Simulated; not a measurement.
In doubt: one-shot GW on d or f shells is unsure (in some of the runs), so the values of those runs are not to be relied on.

The crystal is FeS2 (Pa-3).

```
Fe S
1.0
     5.41780    0.00000    0.00000
     0.00000    5.41780    0.00000
     0.00000    0.00000    5.41780
Fe S
4 8
Direct
  0.00000 0.00000 0.00000
  0.50000 0.00000 0.50000
  0.50000 0.50000 0.00000
  0.00000 0.50000 0.50000
  0.38482 0.38482 0.38482
  0.11518 0.61518 0.88482
  0.88482 0.11518 0.61518
  0.61518 0.88482 0.11518
  0.61518 0.61518 0.61518
  0.88482 0.38482 0.11518
  0.11518 0.88482 0.38482
  0.38482 0.11518 0.88482
```

The cell and positions come from the Crystallography Open Database and are kept as given unless a step says otherwise. PAW set soft_2, made with PBE.

Gaps computed with an electronic-structure code without a self-energy: LDA 0.55 eV, PBEsol 0.55 eV, PBE 0.59 eV, HSE06 2.21 eV, PBE0 2.95 eV and DDH-PBE0 1.00 eV.

Question: What gap should G0W0 on PBE give (4×4×4 mesh, 872 empty bands, screening to 180 eV, default PAW files)?

About 0.04 eV: on its mesh the run moves the gap from 0.60 eV by −0.56 eV. A band edge moves to another state on the way. Among the scalar-relativistic levels given, LDA is nearest (+0.51 eV). Bands and cutoff are finite, so the gap is not at the basis limit. The miss can reach some tenths of an eV and take either sign; the mesh is an error of its own. The 4×4×4 mesh is coarse for this cell (its supercell is 22 Å along the shortest edge). The RPA ε∞ on it, from the PBE start, is 19.91; such meshes misread the long-range screening, most where the gap is narrow. The runs have no spin polarisation. For a closed low-spin shell that is the natural state; where a d or f shell is open it is a constraint, and the gap is then not the crystal's own. With d states at the gap, one-shot GW leans hard on its start.

Measured cost of this study's runs, whether or not they are used above (FeS2, 12 atoms, k-mesh 4×4×4, cutoff 420 eV), all on 1 × NVIDIA H100 80GB HBM3 (shared by up to 6 runs) with 3 threads of AMD EPYC 7R13 (Zen 3), shared host:

| run | level | empty bands | screening cutoff | frequencies | wall time |
| --- | --- | --- | --- | --- | --- |
| SCF and bands | PBE | – | – | – | 7.5 s |
| G0W0 | PBE | 872 | 180 eV | contour deformation | 1.9 min |
| SCF and bands | HSE06 | – | – | – | 46 s |
| SCF and bands | PBE0 | – | – | – | 37 s |
| SCF and bands | LDA | – | – | – | 7.1 s |
| SCF and bands | PBEsol | – | – | – | 8.7 s |
| SCF and bands | dielectric-dependent PBE0 | – | – | – | 51 s |

[Paths, hosts, dates, memory and timing lines, banners, echoed tables and standing remarks are left out of the program output.]

[Logs are printed without paths, hosts, clocks, repeated set-up lines and the standing remarks that a program may print on its own settings, such as how far it seeks lower states.]

[Runs of the session that timed out or met a known fault of the program may be left out.]

[Cells called generated may have been cut or substituted from an entry of the Crystallography Open Database or the Materials Project.]

[Hosts, paths, dates, database ids (printed as entryN), source tags and the programs' standing remarks are cut or masked in the printed files.]
